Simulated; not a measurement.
# In_Al in AlN (P6_3mc), charge 0

Aim: the structure, spin and electronic states of In_Al in AlN (P6_3mc) with charge 0. The model is a cell of 72 host atoms with 1 Al taken out and 1 In put in.

Main program and level: unnamed code; plane-wave PAW DFT, r2SCAN and HSE06; relaxation and single points of a defect supercell.

### Step 1. The starting structure

The cell holds 72 atoms: 35 Al, 36 N and 1 In. Its edges and angles: a = 9.320 Å, b = 9.320 Å, c = 9.956 Å, α = 90.0°, β = 90.0°, γ = 120.0°. It derives from AlN (space group P6_3mc). Nearest the centre at fractional (0.444, 0.556, 0.500): In34 at 0.00 Å, N11 at 1.89 Å, N43 at 1.89 Å, N35 at 1.89 Å, N40 at 1.90 Å, Al9 at 3.07 Å, Al13 at 3.07 Å, Al41 at 3.07 Å.

Coordinates:

```xyz
72
Lattice="9.3196 0.0000 0.0000 -4.6598 8.0710 0.0000 0.0000 0.0000 9.9565" Properties=species:S:1:pos:R:3 pbc="T T T"
Al    1.5533    0.8968    2.4852
Al    0.0000    1.7936    4.9743
N     1.5533    0.8968    4.3848
N     0.0000    1.7936    1.8957
Al    1.5533    0.8968    7.4634
Al    0.0000    1.7936    9.9525
N     1.5533    0.8968    9.3631
N     0.0000    1.7936    6.8739
Al    0.0000    3.5871    2.4852
Al   -1.5533    4.4839    4.9743
N     0.0000    3.5871    4.3848
N    -1.5533    4.4839    1.8957
Al    0.0000    3.5871    7.4634
Al   -1.5533    4.4839    9.9525
N     0.0000    3.5871    9.3631
N    -1.5533    4.4839    6.8739
Al   -1.5533    6.2774    2.4852
Al   -3.1065    7.1742    4.9743
N    -1.5533    6.2774    4.3848
N    -3.1065    7.1742    1.8957
Al   -1.5533    6.2774    7.4634
Al   -3.1065    7.1742    9.9525
N    -1.5533    6.2774    9.3631
N    -3.1065    7.1742    6.8739
Al    4.6598    0.8968    2.4852
Al    3.1065    1.7936    4.9743
N     4.6598    0.8968    4.3848
N     3.1065    1.7936    1.8957
Al    4.6598    0.8968    7.4634
Al    3.1065    1.7936    9.9525
N     4.6598    0.8968    9.3631
N     3.1065    1.7936    6.8739
Al    3.1065    3.5871    2.4852
In    1.5533    4.4839    4.9743
N     3.1065    3.5871    4.3848
N     1.5533    4.4839    1.8957
Al    3.1065    3.5871    7.4634
Al    1.5533    4.4839    9.9525
N     3.1065    3.5871    9.3631
N     1.5533    4.4839    6.8739
Al    1.5533    6.2774    2.4852
Al    0.0000    7.1742    4.9743
N     1.5533    6.2774    4.3848
N     0.0000    7.1742    1.8957
Al    1.5533    6.2774    7.4634
Al    0.0000    7.1742    9.9525
N     1.5533    6.2774    9.3631
N     0.0000    7.1742    6.8739
Al    7.7663    0.8968    2.4852
Al    6.2130    1.7936    4.9743
N     7.7663    0.8968    4.3848
N     6.2130    1.7936    1.8957
Al    7.7663    0.8968    7.4634
Al    6.2130    1.7936    9.9525
N     7.7663    0.8968    9.3631
N     6.2130    1.7936    6.8739
Al    6.2130    3.5871    2.4852
Al    4.6598    4.4839    4.9743
N     6.2130    3.5871    4.3848
N     4.6598    4.4839    1.8957
Al    6.2130    3.5871    7.4634
Al    4.6598    4.4839    9.9525
N     6.2130    3.5871    9.3631
N     4.6598    4.4839    6.8739
Al    4.6598    6.2774    2.4852
Al    3.1065    7.1742    4.9743
N     4.6598    6.2774    4.3848
N     3.1065    7.1742    1.8957
Al    4.6598    6.2774    7.4634
Al    3.1065    7.1742    9.9525
N     4.6598    6.2774    9.3631
N     3.1065    7.1742    6.8739
```

Screening for the image-charge correction: ε∞ = (4.49, 4.49, 4.72), ε0 = (8.15, 8.15, 9.65), computed on the host (DFPT, PBEsol, on the r2SCAN cell), and a cell off the functional's own equilibrium shifts the ionic part.

The cell's shortest repeat is 9.3 Å.

### Step 2. Geometry, r2SCAN

Each atom starts 0.05 Å or so off its site in a random direction: a symmetric start keeps its symmetry, and would miss off-centre moves and Jahn–Teller distortions. Forces are taken at one point at (¼, ¼, ¼).

Contents of q0.relax/input.yaml:

```yaml
crystal:
  lattice:
    - [3.10652185, 3.0e-08, 0.0]
    - [-1.55326095, 2.69032682, 0.0]
    - [0.0, 0.0, 4.97823886]
  atoms:
    - { symbol: Al, position: [0.666667, 0.333333, 0.499203] }
    - { symbol: Al, position: [0.333333, 0.666667, 0.999203] }
    - { symbol: "N", position: [0.666667, 0.333333, 0.880797] }
    - { symbol: "N", position: [0.333333, 0.666667, 0.380797] }
  supercell: [3, 3, 2]
  defects: [{ substitution: { at: 33, symbol: In } }]
basis:
  ecutwfc: 500
  xc_grid: 2
hamiltonian:
  xc: r2scan
  pseudopotentials: { kind: paw, paw: { folder: soft_1 } }
kpoints:
  mp_grid: { grid: [1, 1, 1], shift: [0.25, 0.25, 0.25] }
scf:
  occupations: { method: fixed }
  max_iter: 100
output:
  forces: true
  charged_corrections:
    epsilon: [4.49, 4.49, 4.72]
    static_epsilon: [8.15, 8.15, 9.65]
    defect_position: [0.444444, 0.555556, 0.499602]
relax:
  f_tol: 0.02
  max_steps: 60
  random_displacement: { amplitude: 0.05, seed: 5755 }
checkpoint:
  write: "../q0.relax.run"
  compress: false
  write_wavefunctions: true
  write_every: 100000
```

Launch:

```sh
$ dft run input.yaml --threads 8 --pin off --max-ram 18841MiB --backend cpu --events-out ev --progress --plain --runs-dir out
```

Numbers of over 12 decimals in the logs are rounded to 6 here.

The program printed:

```text
[... repeated set-up lines and file paths are left out, and long positions are rounded to six places ...]
Engine: dft, aarch64-unknown-linux-gnu
Pseudopotentials: kind: paw
Pseudopotential: Al, paw, valence charge 3, recommended cutoff 500 eV (meta_gga), soft_1/Al.paw
Pseudopotential: N, paw, valence charge 5, recommended cutoff 500 eV (meta_gga), soft_1/N.paw
Pseudopotential: In, paw, valence charge 13, recommended cutoff 500 eV (meta_gga), soft_1/In.paw
Functional definition: r2SCAN
  parameter k0 = 0.174
  parameter k1 = 0.065
  parameter a1 = 4.9479
  exchange = r2scan_x(k0 = k0, k1 = k1, a1 = a1)
  correlation = r2scan_c
Crystal: 72 atoms, lattice volume = 748.907 Å³
Basis set: ecut = 500 eV, 18913 PW (Γ), exchange–correlation on 144×144×150 points (8 copies of the dense FFT grid, shifted against one another)
Bands: 221, of which v1, the nominal top of the filled ones, is band 149 counted from 1 (148 counted from 0)
Symmetry: 1 space group operations
k-points: 1
Non-local potential: Al, projectors of the file, l = 0: 2, l = 1: 2, l = 2: 1
Non-local potential: N, projectors of the file, l = 0: 2, l = 1: 2, l = 2: 1
Non-local potential: In, projectors of the file, l = 0: 2, l = 1: 2, l = 2: 2, l = 3: 1
PAW form: soft (Blöchl's): semilocal exchange-correlation on the pseudo side does not see the compensation charge
PAW frozen core: Al, regenerated for the run's functional (the file was generated under x = pbe(κ = 0.804, μ = 0.219515), c = pbe(β = 0.066725))
PAW frozen core: N, regenerated for the run's functional (the file was generated under x = pbe(κ = 0.804, μ = 0.219515), c = pbe(β = 0.066725))
PAW frozen core: In, regenerated for the run's functional (the file was generated under x = pbe(κ = 0.804, μ = 0.219515), c = pbe(β = 0.066725))
PAW one-centre angular grid: Al, 302 points (default); XC on 160 Gauss nodes
PAW one-centre angular grid: N, 302 points (default); XC on 160 Gauss nodes
PAW one-centre angular grid: In, 590 points (default); XC on 160 Gauss nodes
Initial density: superposition of atomic densities (chi_scale 0.1, normalization cell, long waves kept (reshape's long-wave potential 0.24 eV rms))
Initial wavefunctions: pseudopotential atomic-orbital guess
Functional: x = r2scan, c = r2scan; τ floored in thin density (d = 2e-4 eV/Å³)
SCF iter   1: F=—  HF=-38527.020337 eV  |F-HF|=—  |Δ(HF+E_count)|=         —  Δρ=1.35e-1  dr2=1.68e2  dr2_τ=1.97e1  ethr=3.10e-3  ⟨swp⟩=5.0  Hψ=759  notcnv=0  defer=66
preconditioner: auto → Resta (q_TF=auto, 2.340 Å⁻¹)  ε∞=3.3  [insulator: Δε(μ)=6.425 eV  Ē_g=15.567 eV  n_scr=162 (ndim 8)  ℏωp=23.4 eV  f_vac=0.000  ε∞_Penn≈3.3]
SCF iter   2: F=—  HF=-38485.604600 eV  |F-HF|=—  |Δ(HF+E_count)|=    4.14e1  Δρ=4.70e-2  dr2=1.16e1  dr2_τ=3.71e0  ethr=3.10e-3  ⟨swp⟩=4.0  Hψ=487  notcnv=0  defer=64
SCF iter   3: F=—  HF=-38489.368191 eV  |F-HF|=—  |Δ(HF+E_count)|=    3.76e0  Δρ=2.39e-2  dr2=2.82e0  dr2_τ=1.53e-1  ethr=3.10e-3  ⟨swp⟩=3.0  Hψ=274  notcnv=0  defer=68
SCF iter   4: F=—  HF=-38489.663867 eV  |F-HF|=—  |Δ(HF+E_count)|=   2.96e-1  Δρ=2.61e-3  dr2=4.15e-2  dr2_τ=5.54e-3  ethr=9.47e-4  ⟨swp⟩=3.0  Hψ=309  notcnv=0  defer=68
SCF iter   5: F=—  HF=-38489.659859 eV  |F-HF|=—  |Δ(HF+E_count)|=   4.01e-3  Δρ=8.51e-4  dr2=4.74e-3  dr2_τ=7.71e-4  ethr=1.39e-5  ⟨swp⟩=2.0  Hψ=356  notcnv=0  defer=69
SCF iter   6: F=—  HF=-38489.659169 eV  |F-HF|=—  |Δ(HF+E_count)|=   6.91e-4  Δρ=2.46e-4  dr2=4.64e-4  dr2_τ=5.15e-5  ethr=1.59e-6  ⟨swp⟩=2.0  Hψ=372  notcnv=0  defer=70
SCF iter   7: F=—  HF=-38489.659186 eV  |F-HF|=—  |Δ(HF+E_count)|=   1.74e-5  Δρ=6.24e-5  dr2=2.79e-5  dr2_τ=2.15e-6  ethr=1.56e-7  ⟨swp⟩=2.0  Hψ=306  notcnv=0  defer=70
SCF iter   8: F=-38489.659187 eV  HF=-38489.659188 eV  |F-HF|=8.44e-7  |Δ(HF+E_count)|=   1.94e-6  Δρ=1.72e-5  dr2=2.00e-6  dr2_τ=2.59e-7  ethr=3.36e-9  ⟨swp⟩=4.0  Hψ=631  notcnv=0
SCF 1 converged in 8 iterations: F = -38489.659187 eV  dr2 = 2.00e-6
  greatest PAW one-centre occupation: 0.986 electrons in one spin orbital (limit 2), on the In atom at site 33 (counted from 0), in its partial waves of l = 2
relax step   1: F+E_penalty+E_count = -38489.65918724 eV  Δ(F+E_penalty+E_count) = +0.000e0 eV  max|allowed force component| = 7.273e0 eV/Å  Δτ_max = 0.0000 Å  (8 SCF iters, dr2 threshold 1.00e-5 eV, accepted)
[... the SCF cycles and remarks between the steps are left out from here to the last step ...]
relax step   2: F+E_penalty+E_count = -38493.46713031 eV  Δ(F+E_penalty+E_count) = -3.808e0 eV  max|allowed force component| = 1.554e0 eV/Å  Δτ_max = 0.1754 Å  (6 SCF iters, dr2 threshold 1.00e-4 eV, accepted)
relax step   3: F+E_penalty+E_count = -38494.17093010 eV  Δ(F+E_penalty+E_count) = -7.038e-1 eV  max|allowed force component| = 1.753e-1 eV/Å  Δτ_max = 0.0639 Å  (6 SCF iters, dr2 threshold 1.00e-4 eV, accepted)
relax step   4: F+E_penalty+E_count = -38494.18428316 eV  Δ(F+E_penalty+E_count) = -1.335e-2 eV  max|allowed force component| = 4.160e-2 eV/Å  Δτ_max = 0.0101 Å  (5 SCF iters, dr2 threshold 1.92e-6 eV, accepted)
SCF iter   1: F=—  HF=-38494.185344 eV  |F-HF|=—  |Δ(HF+E_count)|=         —  Δρ=1.44e-4  dr2=2.29e-4  dr2_τ=4.08e-4  ethr=8.49e-7  ⟨swp⟩=4.0  Hψ=430  notcnv=0  defer=70
SCF iter   2: F=—  HF=-38494.185316 eV  |F-HF|=—  |Δ(HF+E_count)|=   2.80e-5  Δρ=7.63e-5  dr2=5.86e-5  dr2_τ=1.09e-6  ethr=7.68e-8  ⟨swp⟩=2.0  Hψ=341  notcnv=0  defer=63
SCF iter   3: F=—  HF=-38494.184792 eV  |F-HF|=—  |Δ(HF+E_count)|=   5.24e-4  Δρ=2.41e-5  dr2=3.63e-6  dr2_τ=6.57e-7  ethr=1.96e-8  ⟨swp⟩=2.0  Hψ=264  notcnv=0  defer=63
SCF iter   4: F=—  HF=-38494.184792 eV  |F-HF|=—  |Δ(HF+E_count)|=   1.68e-7  Δρ=7.32e-6  dr2=3.77e-7  dr2_τ=4.64e-8  ethr=1.22e-9  ⟨swp⟩=2.0  Hψ=305  notcnv=0  defer=63
SCF iter   5: F=-38494.184792 eV  HF=-38494.184792 eV  |F-HF|=5.03e-9  |Δ(HF+E_count)|=   6.27e-8  Δρ=2.06e-6  dr2=3.11e-8  dr2_τ=4.69e-9  ethr=3.36e-11  ⟨swp⟩=4.0  Hψ=551  notcnv=0
SCF 5 converged in 5 iterations: F = -38494.184792 eV  dr2 = 3.11e-8
relax step   5: F+E_penalty+E_count = -38494.18479183 eV  Δ(F+E_penalty+E_count) = -5.087e-4 eV  max|allowed force component| = 4.954e-3 eV/Å  Δτ_max = 0.0015 Å  (5 SCF iters, accepted)
NSCF: frozen V_eff on 1 k-points
the band table was solved once a step of the walk had ended and its energy, with any forces and stress, was formed, with the checks that follow a solve (1208 applications of the Hamiltonian). They found nothing against the state; [...]
iter 1 solved again at ethr=1.04e-11 eV; its pass at ethr=3.10e-3 eV (dr2=3.11e-8 eV) is discarded
SCF iter   1: F=—  HF=-38494.184792 eV  |F-HF|=—  |Δ(HF+E_count)|=         —  Δρ=2.06e-6  dr2=3.11e-8  dr2_τ=4.68e-9  ethr=1.04e-11  ⟨swp⟩=1.0  Hψ=617  notcnv=0
SCF iter   2: F=-38494.184792 eV  HF=-38494.184792 eV  |F-HF|=3.17e-9  |Δ(HF+E_count)|=   1.85e-9  Δρ=9.89e-7  dr2=7.05e-9  dr2_τ=6.40e-10  ethr=1.04e-11  ⟨swp⟩=3.0  Hψ=519  notcnv=0
SCF 6 converged in 2 iterations: F = -38494.184792 eV  dr2 = 7.05e-9
NSCF: frozen V_eff on 1 k-points
the band table was solved once a step of the walk had ended and its energy, with any forces and stress, was formed, with the checks that follow a solve (803 applications of the Hamiltonian). They found nothing against the state; [...]
SCF converged after 2 iterations
Free energy (F): -38494.184792 eV
Harris-Foulkes:  -38494.184792 eV  (|F-HF|=3.17e-9)
Internal energy: -38494.184792 eV  (E = F + TS)
E sigma→0 (E₀):  -38494.184792 eV
Fermi energy:    6.990043 eV
--- Per-component energies (eV) ---
  E_band       = 416.418499
  E_kinetic    = 5886.708569
  E_local      = -8972.066374  (includes V_loc(G=0)·N_el)
  E_nonlocal   = 1892.917146
  E_hartree    = 3432.123458
  E_xc         = -3566.159269
  E_vxc        = -4310.853253  (∫ρ·V_xc dr)
  E_paw        = -25544.639966  (= ΣΔE_a)
  E_vpaw       = -1175.928692  (= ΣTr[D̂ρ^β])
  E_aug_tail   = 0.000265  (compensation charges beyond the density's cutoff)
  E_vtau       = 231.393944  (kinetic-family band-sum trace: ∫τ·v_τ [+ j·A + Jᵃ·Aᵃ] dr)
  E_ewald      = -11620.866054
  E_core_change = -2.202567  (= ΣΔE_core)
  E_smearing   = -0.000000  (= −TS)
  E_closure    = 0.000000  (closes the sum)
  Σ components = -38494.184792   (vs F -38494.184792, Δ=0.00e0)
--- Forces (eV/Å), atoms counted from 1 ---
  atom   1  Al     0.00026701     0.00131757     0.00045391
  atom   2  Al    -0.00180785     0.00051641     0.00080591
  [... 6 atoms left out ...]
  atom   9  Al    -0.00203344    -0.00031484     0.00255601
  [... 1 atom left out ...]
  atom  11  N      0.00185980    -0.00000950    -0.00112022
  [... 1 atom left out ...]
  atom  13  Al     0.00059150     0.00265306     0.00170848
  [... 19 atoms left out ...]
  atom  33  Al     0.00063734    -0.00049006     0.00193487
  atom  34  In     0.00083396    -0.00230088     0.00203019
  atom  35  N     -0.00181340     0.00124210    -0.00119720
  [... 4 atoms left out ...]
  atom  40  N     -0.00062005     0.00063158    -0.00041419
  atom  41  Al    -0.00281145    -0.00242365     0.00242144
  [... 1 atom left out ...]
  atom  43  N      0.00055612     0.00060039    -0.00045116
  [... 1 atom left out ...]
  atom  45  Al     0.00092723     0.00065293    -0.00152892
  [... 27 atoms left out ...]
  max |Σ_I F_I| component: 1.97e-2 eV/Å
--- Band table (eV) ---
  k-point 0: bands = ["-8.5655", "-8.2675", "-8.2398", "-8.1292", [... 213 left out ...] "17.9911", "18.1139", "18.1620", "18.1930"]
--- Relaxed structure (5 steps of the walk, 5 accepted, 0 SCFs on fresh bases) ---
  F+E_penalty+E_count = -38494.18479183 eV   max|allowed force component| = 4.954e-3 eV/Å
  atoms:
    - { symbol: Al, position: [0.222459, 0.110310, 0.249188] }
    - { symbol: Al, position: [0.107736, 0.218574, 0.499299] }
    [... 6 atoms left out ...]
    - { symbol: Al, position: [0.218628, 0.441796, 0.245141] }
    [... 1 atom left out ...]
    - { symbol: N, position: [0.199717, 0.432312, 0.432859] }
    [... 1 atom left out ...]
    - { symbol: Al, position: [0.219656, 0.442379, 0.754887] }
    [... 19 atoms left out ...]
    - { symbol: Al, position: [0.557708, 0.442011, 0.245240] }
    - { symbol: In, position: [0.444276, 0.555491, 0.499462] }
    - { symbol: N, position: [0.566407, 0.433332, 0.432920] }
    [... 4 atoms left out ...]
    - { symbol: N, position: [0.444864, 0.554839, 0.711247] }
    - { symbol: Al, position: [0.557968, 0.781122, 0.245136] }
    [... 1 atom left out ...]
    - { symbol: N, position: [0.567431, 0.800015, 0.432843] }
    [... 1 atom left out ...]
    - { symbol: Al, position: [0.557325, 0.780061, 0.754897] }
    [... 27 atoms left out ...]
```

Elapsed: 32 s, on 8 threads of Arm Neoverse V2, shared host; peak memory 1.7 GiB.

The steps of the relaxation:

```csv
step,energy less that of the first step (eV),largest force component (eV/Å)
1,0.0000,7.2734
2,-3.8079,1.5544
3,-4.5117,0.1753
4,-4.5251,0.0416
5,-4.5256,0.0050
```

The atoms that moved most (Å, from the sites as typed, ahead of the random displacement, the mean shift of all atoms taken out):

```csv
atom,dx,dy,dz,length
N40,0.002,-0.001,0.211,0.211
N43,0.002,0.184,-0.072,0.198
N11,-0.159,-0.093,-0.072,0.198
N35,0.148,-0.085,-0.071,0.185
Al45,0.001,0.023,0.056,0.060
Al13,-0.020,-0.012,0.056,0.060
Al37,0.020,-0.011,0.055,0.059
Al41,0.002,0.032,-0.041,0.052
```

The largest force component ends at 0.0050 eV/Å, within the tolerance of 0.02 eV/Å. The energy fell by 4.53 eV, counted from the randomly displaced start.

Neighbours of In34 at the end:

```csv
atom,distance (Å)
N35,2.080
N43,2.082
N11,2.082
N40,2.109
N36,3.062
Al41,3.119
Al9,3.119
Al45,3.123
Al13,3.123
Al33,3.124
Al37,3.129
Al42,3.131
Al10,3.131
Al66,3.138
Al2,3.138
Al58,3.141
```

(Continued in part 2 of 2.)

[Logs are printed without paths, hosts, clocks, repeated set-up lines and the standing remarks that a program may print on its own settings, such as how far it seeks lower states.]

[Hosts, paths, dates, database ids (printed as entryN), source tags and the programs' standing remarks are cut or masked in the printed files.]

[A defect's name tells the site on which it was built; relaxed atoms can leave that site.]

[For some hosts the program warned that the k-mesh of the response run may be too coarse for force constants and the static dielectric constant; such warnings are not shown here.]
